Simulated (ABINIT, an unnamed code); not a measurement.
# Quasiparticle gap of Sr3SbN (Pm-3m) in ABINIT, part 2 of 3

Wanted: ground state, empty states, screening and self-energy for Sr3SbN (Pm-3m).

ABINIT 10.8.3; LDA and many-body steps on it, plane waves. Known limits of the many-body steps: not at the basis limit; model gap, bands may invert with spin-orbit coupling; screening runs away on this mesh; no spin-orbit coupling; coarse k mesh.

So far. Step 2 (Ground state): The gap is direct, at Γ.

### Step 3. Bands along the symmetry lines

Level of this step: DFT, LDA, plane waves, norm-conserving pseudopotentials (ABINIT).

Levels along a band path, at the cheap level, show where the edges lie and whether the meshes to come will hold them.

File run.abi:

```
acell 3*1.0 Angstrom
rprim 
  5.194965140000 0.000000000000 0.000000000000
  0.000000000000 5.194965140000 0.000000000000
  0.000000000000 0.000000000000 5.194965140000
ntypat 3
znucl 38 51 7
natom 5
typat 1 1 1 2 3
xred 
  0.000000000000 0.500000000000 0.500000000000
  0.500000000000 0.500000000000 0.000000000000
  0.500000000000 0.000000000000 0.500000000000
  0.000000000000 0.000000000000 0.000000000000
  0.500000000000 0.500000000000 0.500000000000
pp_dirpath "pseudos"
pseudos "Sr.upf, Sb.upf, N.upf"
ecut 40
iscf -2
irdden 1
kptopt 0
nkpt 50
kpt 
  0.00000000 0.00000000 0.00000000
  0.00000000 0.06250000 0.00000000
  0.00000000 0.12500000 0.00000000
  0.00000000 0.18750000 0.00000000
  0.00000000 0.25000000 0.00000000
  0.00000000 0.31250000 0.00000000
  0.00000000 0.37500000 0.00000000
  0.00000000 0.43750000 0.00000000
  0.00000000 0.50000000 0.00000000
  0.06250000 0.50000000 0.00000000
  0.12500000 0.50000000 0.00000000
  0.18750000 0.50000000 0.00000000
  0.25000000 0.50000000 0.00000000
  0.31250000 0.50000000 0.00000000
  0.37500000 0.50000000 0.00000000
  0.43750000 0.50000000 0.00000000
  0.50000000 0.50000000 0.00000000
  0.43750000 0.43750000 0.00000000
  0.37500000 0.37500000 0.00000000
  0.31250000 0.31250000 0.00000000
  0.25000000 0.25000000 0.00000000
  0.18750000 0.18750000 0.00000000
  0.12500000 0.12500000 0.00000000
  0.06250000 0.06250000 0.00000000
  0.00000000 0.00000000 0.00000000
  0.06250000 0.06250000 0.06250000
  0.12500000 0.12500000 0.12500000
  0.18750000 0.18750000 0.18750000
  0.25000000 0.25000000 0.25000000
  0.31250000 0.31250000 0.31250000
  0.37500000 0.37500000 0.37500000
  0.43750000 0.43750000 0.43750000
  0.50000000 0.50000000 0.50000000
  0.43750000 0.50000000 0.43750000
  0.37500000 0.50000000 0.37500000
  0.31250000 0.50000000 0.31250000
  0.25000000 0.50000000 0.25000000
  0.18750000 0.50000000 0.18750000
  0.12500000 0.50000000 0.12500000
  0.06250000 0.50000000 0.06250000
  0.00000000 0.50000000 0.00000000
  0.50000000 0.50000000 0.50000000
  0.50000000 0.50000000 0.43750000
  0.50000000 0.50000000 0.37500000
  0.50000000 0.50000000 0.31250000
  0.50000000 0.50000000 0.25000000
  0.50000000 0.50000000 0.18750000
  0.50000000 0.50000000 0.12500000
  0.50000000 0.50000000 0.06250000
  0.50000000 0.50000000 0.00000000
istwfk *1
nband 36
nbdbuf 2
tolwfr 1e-08
nstep 40
prtwf 0
prtvol 0
indata_prefix "in"
outdata_prefix "out"
tmpdata_prefix "tmp"
```

Started as:

```sh
$ OMP_NUM_THREADS=1 mpirun -n 4 abinit run.abi > log
```

Numbers of over 12 decimals in the logs are rounded to 6 here.

Log:

```text
.Version 10.8.3 of ABINIT. v10.8.2 released Aug 2026.

 Symmetries : space group Pm -3 m (#221); Bravais cP (primitive cubic)
[... echo of the input left out ...]
== DATASET  1 ==================================================================
-   mpi_nproc: 4, omp_nthreads: 1 (-1 if OMP is not activated)

--- !DatasetInfo
iteration_state: {dtset: 1, }
dimensions: {natom: 5, nkpt: 50, mband: 36, nsppol: 1, nspinor: 1, nspden: 1, mpw: 11536, }
cutoff_energies: {ecut:  40.0, pawecutdg:  -1.0, }
electrons: {nelect:   5.80000000E+01, charge:   0.00000000E+00, occopt:   1.00000000E+00, tsmear:   1.00000000E-02, }

 Real(R)+Recip(G) space primitive vectors, cartesian coordinates (Bohr,Bohr^-1):
 R(1)=  9.8170613  0.0000000  0.0000000  G(1)=  0.1018635  0.0000000  0.0000000
 R(2)=  0.0000000  9.8170613  0.0000000  G(2)=  0.0000000  0.1018635  0.0000000
 R(3)=  0.0000000  0.0000000  9.8170613  G(3)=  0.0000000  0.0000000  0.1018635
 Unit cell volume ucvol=  9.4611628E+02 bohr^3
 Angles (23,13,12)=  9.00000000E+01  9.00000000E+01  9.00000000E+01 degrees

 getcut: wavevector=  0.0000  0.0000  0.0000  ngfft=  60  60  60
         ecut(hartree)=     40.000   => boxcut(ratio)=   2.14672

--- Pseudopotential description ------------------------------------------------
- Sr Generated using ONCVPSP code by D. R. Hamann
- 38.00000  10.00000  180309                  znucl, zion, pspdat
12 -1012 2 -1 1812                            pspcod,pspxc,lmax,lloc,mmax
     nproj     2     2     2
  pspatm : epsatm=   12.22067766
         --- l  ekb(1:nproj) -->
             0   10.067142    1.054393
             1    7.520551    1.675795
             2    4.085003    0.971115
 pspatm: atomic psp has been read  and splines computed

- Sb Generated using ONCVPSP code by D. R. Hamann
- 51.00000  23.00000  180309                  znucl, zion, pspdat
12 -1012 2 -1 1416                            pspcod,pspxc,lmax,lloc,mmax
     nproj     2     2     2
  pspatm : epsatm=   28.31692806
         --- l  ekb(1:nproj) -->
[...]
pspatm: atomic psp has been read  and splines computed

- N Generated using ONCVPSP code by D. R. Hamann
-  7.00000   5.00000  180309                  znucl, zion, pspdat
12 -1012 1 -1 1058                            pspcod,pspxc,lmax,lloc,mmax
     nproj     2     2     0
  pspatm : epsatm=    5.30777321
         --- l  ekb(1:nproj) -->
[...]
pspatm: atomic psp has been read  and splines computed

--------------------------------------------------------------------------------

================================================================================
 prteigrs : about to open file out_EIG
 Non-SCF case, kpt    1 (  0.00000  0.00000  0.00000), residuals and eigenvalues=
  7.17E-09  2.98E-09  3.30E-09  6.11E-09  4.94E-09  4.35E-09  4.75E-09  2.08E-09
  2.80E-09  9.90E-09  1.74E-09  3.10E-09  2.48E-09  4.83E-09  6.07E-09  1.37E-09
[...]
6.00E-09  5.67E-09  2.04E-08  2.63E-04
[...]
Non-SCF case, kpt   49 (  0.50000  0.50000  0.06250), residuals and eigenvalues=
[...]
Non-SCF case, kpt   50 (  0.50000  0.50000  0.00000), residuals and eigenvalues=
[...]
1.4554E-01  1.8967E-01  1.9096E-01  1.9096E-01  2.1298E-01  3.1972E-01
  3.5031E-01  3.5031E-01  3.5442E-01  3.5442E-01  3.6701E-01  4.0082E-01

--- !ResultsGS
iteration_state: {dtset: 1, }
comment   : Summary of ground state results
lattice_vectors:
- [  9.8170613,   0.0000000,   0.0000000, ]
- [  0.0000000,   9.8170613,   0.0000000, ]
- [  0.0000000,   0.0000000,   9.8170613, ]
lattice_lengths: [   9.81706,    9.81706,    9.81706, ]
lattice_angles: [ 90.000,  90.000,  90.000, ] # degrees, (23, 13, 12)
lattice_volume:   9.4611628E+02
convergence: {deltae:  0.000E+00, res2:  0.000E+00, residm:  9.985E-09, diffor:  0.000E+00, }
etotal    :  -3.66169513E+02
entropy   :   0.00000000E+00
fermie    :   2.45032839E-01
cartesian_stress_tensor: null
pressure_GPa: null
xred      :
- [  0.0000E+00,   5.0000E-01,   5.0000E-01, Sr]
- [  5.0000E-01,   5.0000E-01,   0.0000E+00, Sr]
- [  5.0000E-01,   0.0000E+00,   5.0000E-01, Sr]
- [  0.0000E+00,   0.0000E+00,   0.0000E+00, Sb]
- [  5.0000E-01,   5.0000E-01,   5.0000E-01,  N]
cartesian_forces: null
force_length_stats: {min: null, max: null, mean: null, }

 Integrated electronic density in atomic spheres:
 ------------------------------------------------
 Atom  Sphere_radius  Integrated_density
[...]
================================================================================

 ----iterations are completed or convergence reached----

 Mean square residual over all n,k,spin=   49.735E-10; max=  99.848E-10
 reduced coordinates (array xred) for    5 atoms
[...]
0.000000000000      0.000000000000      0.000000000000
       0.500000000000      0.500000000000      0.500000000000

 cartesian coordinates (angstrom) at end:
[...]
length scales=  1.889726125908  1.889726125908  1.889726125908 bohr
              =  1.000000000000  1.000000000000  1.000000000000 angstroms
 prteigrs : about to open file out_EIG
 Eigenvalues (hartree) for nkpt=  50  k points:
 kpt#   1, nband= 36, wtk=  1.00000, kpt=  0.0000  0.0000  0.0000 (reduced coord)
[...]
kpt#   2, nband= 36, wtk=  1.00000, kpt=  0.0000  0.0625  0.0000 (reduced coord)
[...]
kpt#   3, nband= 36, wtk=  1.00000, kpt=  0.0000  0.1250  0.0000 (reduced coord)
[...]
kpt#  49, nband= 36, wtk=  1.00000, kpt=  0.5000  0.5000  0.0625 (reduced coord)
[...]
0.35530    0.35530    0.36796    0.39583
 kpt#  50, nband= 36, wtk=  1.00000, kpt=  0.5000  0.5000  0.0000 (reduced coord)
[...]
-0.38158   -0.38158   -0.37304   -0.37261   -0.36164   -0.14847   -0.05966    0.14554
   0.14554    0.18967    0.19096    0.19096    0.21298    0.31972    0.35031    0.35031
   0.35442    0.35442    0.36701    0.40082

== END DATASET(S) ==============================================================
================================================================================

 -outvars: echo values of variables after computation  --------
            nband          36
             nkpt          50
          spgroup         221
 [... the other variables as echoed above ...]

 Calculation completed.
```

This step gave:

- gap: 0.2503 eV
- k of the valence top: 0, 0, 0
- k of the conduction bottom: 0, 0, 0
- least direct gap: 0.2503 eV

The gap is 0.250 eV, as in the run before at this level.

Electronic bands along the path, in eV, zero at the top of the highest filled band:

```
    point  band 26  band 27  band 28  band 29  band 30  band 31  band 32  band 33
        Γ    -0.92     0.00     0.00     0.00     0.25     0.25     0.88     1.31
  halfway    -1.08    -1.06    -0.40    -0.40     0.73     1.02     1.55     2.37
        X    -1.25    -1.25    -0.60    -0.60     1.49     1.92     1.95     2.89
  halfway    -1.38    -1.35    -1.19    -0.75     1.98     2.37     2.82     2.88
        M    -1.51    -1.47    -1.47    -0.87     2.03     2.86     2.86     2.98
  halfway    -1.24    -1.18    -0.87    -0.61     1.23     1.95     2.09     2.18
        Γ    -0.92     0.00     0.00     0.00     0.25     0.25     0.88     1.31
  halfway    -1.86    -1.16    -1.10    -1.10     1.84     1.84     2.35     2.95
        R    -2.39    -1.53    -1.53    -1.53     1.83     1.83     1.83     3.24
  halfway    -1.55    -1.45    -1.43    -1.24     2.39     2.45     2.49     2.61
        X    -1.25    -1.25    -0.60    -0.60     1.49     1.92     1.95     2.89
jump to R    -2.39    -1.53    -1.53    -1.53     1.83     1.83     1.83     3.24
  halfway    -1.71    -1.54    -1.54    -1.52     2.01     2.37     2.37     3.20
        M    -1.51    -1.47    -1.47    -0.87     2.03     2.86     2.86     2.98
```

### Step 4. Empty states on the mesh, 2×2×2 mesh, 491 bands

The sums over transitions need many empty states on a uniform mesh; this step solves for them.

File run.abi:

```
acell 3*1.0 Angstrom
rprim 
  5.194965140000 0.000000000000 0.000000000000
  0.000000000000 5.194965140000 0.000000000000
  0.000000000000 0.000000000000 5.194965140000
ntypat 3
znucl 38 51 7
natom 5
typat 1 1 1 2 3
xred 
  0.000000000000 0.500000000000 0.500000000000
  0.500000000000 0.500000000000 0.000000000000
  0.500000000000 0.000000000000 0.500000000000
  0.000000000000 0.000000000000 0.000000000000
  0.500000000000 0.500000000000 0.500000000000
pp_dirpath "pseudos"
pseudos "Sr.upf, Sb.upf, N.upf"
ecut 40
ngkpt 2 2 2
nshiftk 1
shiftk 0 0 0
kptopt 1
chksymbreak 0
iscf -2
irdden 1
istwfk *1
nband 491
nbdbuf 44
tolwfr 1e-09
nstep 60
prtvol 0
indata_prefix "in"
outdata_prefix "out"
tmpdata_prefix "tmp"
```

Log:

```text
.Version 10.8.3 of ABINIT. v10.8.2 released Aug 2026.

 Symmetries : space group Pm -3 m (#221); Bravais cP (primitive cubic)
[... echo of the input left out ...]
== DATASET  1 ==================================================================
-   mpi_nproc: 4, omp_nthreads: 1 (-1 if OMP is not activated)

--- !DatasetInfo
iteration_state: {dtset: 1, }
dimensions: {natom: 5, nkpt: 4, mband: 491, nsppol: 1, nspinor: 1, nspden: 1, mpw: 11536, }
cutoff_energies: {ecut:  40.0, pawecutdg:  -1.0, }
electrons: {nelect:   5.80000000E+01, charge:   0.00000000E+00, occopt:   1.00000000E+00, tsmear:   1.00000000E-02, }

 Real(R)+Recip(G) space primitive vectors, cartesian coordinates (Bohr,Bohr^-1):
 R(1)=  9.8170613  0.0000000  0.0000000  G(1)=  0.1018635  0.0000000  0.0000000
 R(2)=  0.0000000  9.8170613  0.0000000  G(2)=  0.0000000  0.1018635  0.0000000
 R(3)=  0.0000000  0.0000000  9.8170613  G(3)=  0.0000000  0.0000000  0.1018635
 Unit cell volume ucvol=  9.4611628E+02 bohr^3
 Angles (23,13,12)=  9.00000000E+01  9.00000000E+01  9.00000000E+01 degrees

 getcut: wavevector=  0.0000  0.0000  0.0000  ngfft=  60  60  60
         ecut(hartree)=     40.000   => boxcut(ratio)=   2.14672

--- Pseudopotential description ------------------------------------------------
- Sr Generated using ONCVPSP code by D. R. Hamann
- 38.00000  10.00000  180309                  znucl, zion, pspdat
12 -1012 2 -1 1812                            pspcod,pspxc,lmax,lloc,mmax
     nproj     2     2     2
  pspatm : epsatm=   12.22067766
         --- l  ekb(1:nproj) -->
             0   10.067142    1.054393
             1    7.520551    1.675795
             2    4.085003    0.971115
 pspatm: atomic psp has been read  and splines computed

- Sb Generated using ONCVPSP code by D. R. Hamann
- 51.00000  23.00000  180309                  znucl, zion, pspdat
12 -1012 2 -1 1416                            pspcod,pspxc,lmax,lloc,mmax
     nproj     2     2     2
  pspatm : epsatm=   28.31692806
         --- l  ekb(1:nproj) -->
[...]
pspatm: atomic psp has been read  and splines computed

- N Generated using ONCVPSP code by D. R. Hamann
-  7.00000   5.00000  180309                  znucl, zion, pspdat
12 -1012 1 -1 1058                            pspcod,pspxc,lmax,lloc,mmax
     nproj     2     2     0
  pspatm : epsatm=    5.30777321
         --- l  ekb(1:nproj) -->
[...]
pspatm: atomic psp has been read  and splines computed

--------------------------------------------------------------------------------

================================================================================
 prteigrs : about to open file out_EIG
 Non-SCF case, kpt    1 (  0.00000  0.00000  0.00000), residuals and eigenvalues=
  3.86E-10  2.55E-10  2.07E-10  3.89E-10  3.03E-10  3.30E-10  4.85E-10  3.36E-10
  5.76E-10  5.77E-10  4.98E-10  4.79E-10  2.27E-10  3.34E-10  5.27E-10  1.76E-10
  3.55E-10  4.97E-10  2.06E-10  3.05E-10  5.81E-10  2.38E-10  1.17E-10  1.51E-10
[...]
-5.0017E+00 -3.2782E+00 -3.2782E+00 -3.2782E+00 -1.0384E+00 -1.0345E+00
 -1.0345E+00 -7.7731E-01 -7.7731E-01 -7.7731E-01 -7.7716E-01 -7.7716E-01
 -3.9031E-01 -3.9031E-01 -3.9031E-01 -3.7953E-01 -3.7953E-01 -3.7953E-01
[...]
4.4087E+00  4.4088E+00  4.4563E+00  4.4563E+00  4.4566E+00  4.4629E+00
  4.4629E+00  4.4630E+00  4.4647E+00  4.4647E+00  4.4647E+00  4.4653E+00
  4.4868E+00  4.5090E+00  4.5120E+00  4.5187E+00  4.5191E+00
 prteigrs : prtvol=0 or 1, do not print more k-points.

--- !ResultsGS
iteration_state: {dtset: 1, }
comment   : Summary of ground state results
lattice_vectors:
- [  9.8170613,   0.0000000,   0.0000000, ]
- [  0.0000000,   9.8170613,   0.0000000, ]
- [  0.0000000,   0.0000000,   9.8170613, ]
lattice_lengths: [   9.81706,    9.81706,    9.81706, ]
lattice_angles: [ 90.000,  90.000,  90.000, ] # degrees, (23, 13, 12)
lattice_volume:   9.4611628E+02
convergence: {deltae:  0.000E+00, res2:  0.000E+00, residm:  9.988E-10, diffor:  0.000E+00, }
etotal    :  -3.66169513E+02
entropy   :   0.00000000E+00
fermie    :   2.45032839E-01
cartesian_stress_tensor: null
pressure_GPa: null
xred      :
- [  0.0000E+00,   5.0000E-01,   5.0000E-01, Sr]
- [  5.0000E-01,   5.0000E-01,   0.0000E+00, Sr]
- [  5.0000E-01,   0.0000E+00,   5.0000E-01, Sr]
- [  0.0000E+00,   0.0000E+00,   0.0000E+00, Sb]
- [  5.0000E-01,   5.0000E-01,   5.0000E-01,  N]
cartesian_forces: null
force_length_stats: {min: null, max: null, mean: null, }

 Integrated electronic density in atomic spheres:
 ------------------------------------------------
 Atom  Sphere_radius  Integrated_density
[...]
================================================================================

 ----iterations are completed or convergence reached----

 Mean square residual over all n,k,spin=   38.663E-11; max=  99.881E-11
 reduced coordinates (array xred) for    5 atoms
[...]
0.500000000000      0.500000000000      0.500000000000

 cartesian coordinates (angstrom) at end:
    1      0.000000     2.597483     2.597483
    2      2.597483     2.597483     0.000000
    3      2.597483     0.000000     2.597483
    4      0.000000     0.000000     0.000000
    5      2.597483     2.597483     2.597483
 length scales=  1.889726125908  1.889726125908  1.889726125908 bohr
              =  1.000000000000  1.000000000000  1.000000000000 angstroms
 prteigrs : about to open file out_EIG
 Eigenvalues (hartree) for nkpt=   4  k points:
 kpt#   1, nband=491, wtk=  0.12500, kpt=  0.0000  0.0000  0.0000 (reduced coord)
[...]
4.38459    4.40875    4.40875    4.40876    4.45634    4.45635    4.45665    4.46285
   4.46286    4.46297    4.46466    4.46467    4.46468    4.46533    4.48676    4.50899
   4.51198    4.51866    4.51906
 prteigrs : prtvol=0 or 1, do not print more k-points.

== END DATASET(S) ==============================================================
================================================================================

 -outvars: echo values of variables after computation  --------
            nband         491
             nkpt           4
          spgroup         221
 [... the other variables as echoed above ...]

 Calculation completed.
```

Numbers from this step:

| Item | Value |
| --- | --- |
| gap | 0.2503 eV |
| k of the valence top | 0, 0, 0 |
| k of the conduction bottom | 0, 0, 0 |
| least direct gap | 0.2503 eV |
| k points computed | 4 |
| lowest point of the top converged band, above the valence top | 108.0654 eV |

On this mesh the gap is 0.250 eV.

### Step 5. Screening, 2×2×2 mesh, 447 bands, screening to 217.7 eV

The RPA dielectric matrix is built and inverted for each q.

This step: RPA screening on LDA, plane waves, norm-conserving pseudopotentials.

Edit run.abi of step 4 so:

```diff
@@ -23,10 +23,11 @@
 chksymbreak 0
-iscf -2
-irdden 1
 istwfk *1
-nband 491
-nbdbuf 44
-tolwfr 1e-09
-nstep 60
-prtvol 0
+occopt 1
+irdwfk 1
+optdriver 3
+nband 447
+ecuteps 8
+inclvkb 2
+awtr 1
+symchi 1
 indata_prefix "in"
```

Log:

```text
.Version 10.8.3 of ABINIT. v10.8.2 released Aug 2026.

 Symmetries : space group Pm -3 m (#221); Bravais cP (primitive cubic)
[... echo of the input left out ...]
== DATASET  1 ==================================================================
-   mpi_nproc: 4, omp_nthreads: 1 (-1 if OMP is not activated)

--- !DatasetInfo
iteration_state: {dtset: 1, }
dimensions: {natom: 5, nkpt: 4, mband: 447, nsppol: 1, nspinor: 1, nspden: 1, mpw: 11536, }
cutoff_energies: {ecut:  40.0, pawecutdg:  -1.0, }
electrons: {nelect:   5.80000000E+01, charge:   0.00000000E+00, occopt:   1.00000000E+00, tsmear:   1.00000000E-02, }

 SCREENING: Calculation of the susceptibility and dielectric matrices

 Based on a program developped by R.W. Godby, V. Olevano, G. Onida, and L. Reining.
 Incorporated in ABINIT by V. Olevano, G.-M. Rignanese, and M. Torrent.
.Using double precision arithmetic ; gwpc =  8

[... cell and pseudopotentials left out ...]
--------------------------------------------------------------------------------

 ==== K-mesh for the wavefunctions ====
 Number of points in the irreducible wedge :     4
[... list of points left out ...]
 Together with 48 symmetry operations and time-reversal symmetry
 yields     8 points in the full Brillouin Zone.

 ==== Q-mesh for the screening function ====
 Number of points in the irreducible wedge :     4
[... list of points left out ...]
 Together with 48 symmetry operations and time-reversal symmetry
 yields     8 points in the full Brillouin Zone.

 setmesh: FFT mesh size selected  =    45x   45x   45
          total number of points  =        91125

 vcoul_init : cutoff-mode = AUXILIARY_FUNCTION
 q-points for optical limit:   1
     1)      0.000010    0.000020    0.000030

- screening: taking advantage of time-reversal symmetry
- Maximum band index for partially occupied states nbvw = 29
- Remaining bands to be divided among processors   nbcw = 418
- Number of bands treated by each node ~104

 Number of electrons calculated from density =   58.0000; Expected =   58.0000
 average of density, n =  0.061303
 r_s =    1.5733
 omega_plasma =   23.8835 [eV]

 calculating chi0 at frequencies [eV] :
  1    0.000000E+00    0.000000E+00
  2    0.000000E+00    2.388347E+01

--------------------------------------------------------------------------------
  q-point number  1        q = ( 0.000000, 0.000000, 0.000000) [r.l.u.]
--------------------------------------------------------------------------------
[... chi0 elements left out ...]
 For q-point:  0.000010 0.000020 0.000030
  dielectric constant = 186.7320
  dielectric constant without local fields = 215.2981

  Average fulfillment of the sum rule on Im[epsilon] for q-point    1 :     83.48  [%]
[... wings left out ...]
  q-point number  2        q = ( 0.500000, 0.000000, 0.000000) [r.l.u.]
--------------------------------------------------------------------------------
[... chi0 elements left out ...]
  Average fulfillment of the sum rule on Im[epsilon] for q-point    2 :     86.49  [%]

 [... 2 further q-points ...]
```

This step gave:

```yaml
eps_infinity_with_local_fields_on_this_mesh_along_the_program_s_q_direction: 186.7
the_same_without_local_fields: 215.3
plasma_frequency: 23.88 eV
plane_waves_in_the_screening_matrix: 1021
```

Local fields lower ε∞ by 13 %. The value itself is an artefact of the mesh, where one narrow direct gap carries too much weight.

[end of part 2 of 3]

[Paths, hosts, dates, memory and timing lines, banners, echoed tables and standing remarks are left out of the program output.]

[Logs are printed without paths, hosts, clocks, repeated set-up lines and the standing remarks that a program may print on its own settings, such as how far it seeks lower states.]

[Runs of the session that timed out or met a known fault of the program may be left out.]

[Hosts, paths, dates, database ids (printed as entryN), source tags and the programs' standing remarks are cut or masked in the printed files.]

[G0W0 gaps are taken among the corrected bands and points alone; a level outside them can change the order at an edge.]

[Where the unnamed code stands beside ABINIT at settings called matched, ABINIT's density can come from a denser mesh and the files from another edition; pairs whose starting gaps differed by over 0.03 eV were left out, so agreement reads better than it is.]
